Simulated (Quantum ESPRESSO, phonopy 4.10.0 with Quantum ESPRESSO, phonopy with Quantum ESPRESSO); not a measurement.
## KF (Carobbiite): heat capacity C_V against temperature, fitted and tested on a withheld row

System: KF (Carobbiite), 1 K and 1 F in the cell, space group Fm-3m. Cell as run: a = 3.817, b = 3.817, c = 3.817 Å, angles 60.0, 60.0, 60.0°, 2 atoms.

Method: DFT PBE, scalar-relativistic, plane waves, GBRV ultrasoft pseudopotentials (phonopy 4.10.0 with Quantum ESPRESSO 7.5). Settings shared by all rows: cutoff 45 Ry, 3×3×3 k-mesh, fixed occupations, 2×2×2 supercell, displacement 0.02 Å, n displaced cells 2, LO-TO term on. These are harmonic frequencies at zero temperature: anharmonic shifts and linewidths and thermal expansion are left out. The q mesh stands for a supercell only 7.6 Å across, so branches between the solved wavevectors are rough.

Harmonic thermodynamic functions per atom, summed over the density of states scaled to three modes an atom; melting is ignored.

Results; the value marked ? is withheld:

```csv
temperature (K),heat capacity C_V (J/mol-atom/K)
0,0.00
50,7.23
100,16.70
200,22.34
300,23.73
400,24.25
500,?
600,24.63
700,24.71
800,24.77
900,24.80
1000,24.83
```

**Question.** Fit the rows given and predict the heat capacity C_V at temperature = 500 K.

**Law.** At high temperature the harmonic heat capacity approaches 3R as C_V = 3R (1 − Θ²/20T² + b/T⁴), a parabola in 1/T², with Θ the second-moment Debye temperature. Only rows above 0.85 × 3R are used. In symbols, C_V = c0 + c1 w + c2 w², w = 10⁴/T², with heat capacity C_V in J/mol-atom/K.

**Fit.** Least squares on 8 rows gives c0 = 24.9416, c1 = -11.2997 and c2 = 3.5731.

```csv
temperature (K),w,computed,fit,computed − fit
200,0.25,22.34,22.340,0.000
300,0.11111,23.73,23.730,0.000
400,0.0625,24.25,24.249,0.001
600,0.027778,24.63,24.630,0.000
700,0.020408,24.71,24.712,-0.002
800,0.015625,24.77,24.766,0.004
900,0.012346,24.80,24.803,-0.003
1000,0.01,24.83,24.829,0.001
```

The intercept, 24.94, stands against 3R = 24.94 J/(mol K). From the linear term, Θ = √(−20 × 10⁴ c1 / c0) = 301 K.

**Prediction.** At temperature = 500 K, w = 0.04, so the law predicts 24.495 J/mol-atom/K. The computed value is 24.49 J/mol-atom/K, within one unit of its last digit of the prediction. The row lies between fitted rows, so this is an interpolation. The miss is of the size of the rounding of the printed values.

[Host names and launcher messages were left out of these logs when they were recorded.]

[Logs are printed without paths, hosts, clocks, repeated set-up lines and the standing remarks that a program may print on its own settings, such as how far it seeks lower states.]

[Hosts, paths, dates, database ids (printed as entryN), source tags and the programs' standing remarks are cut or masked in the printed files.]
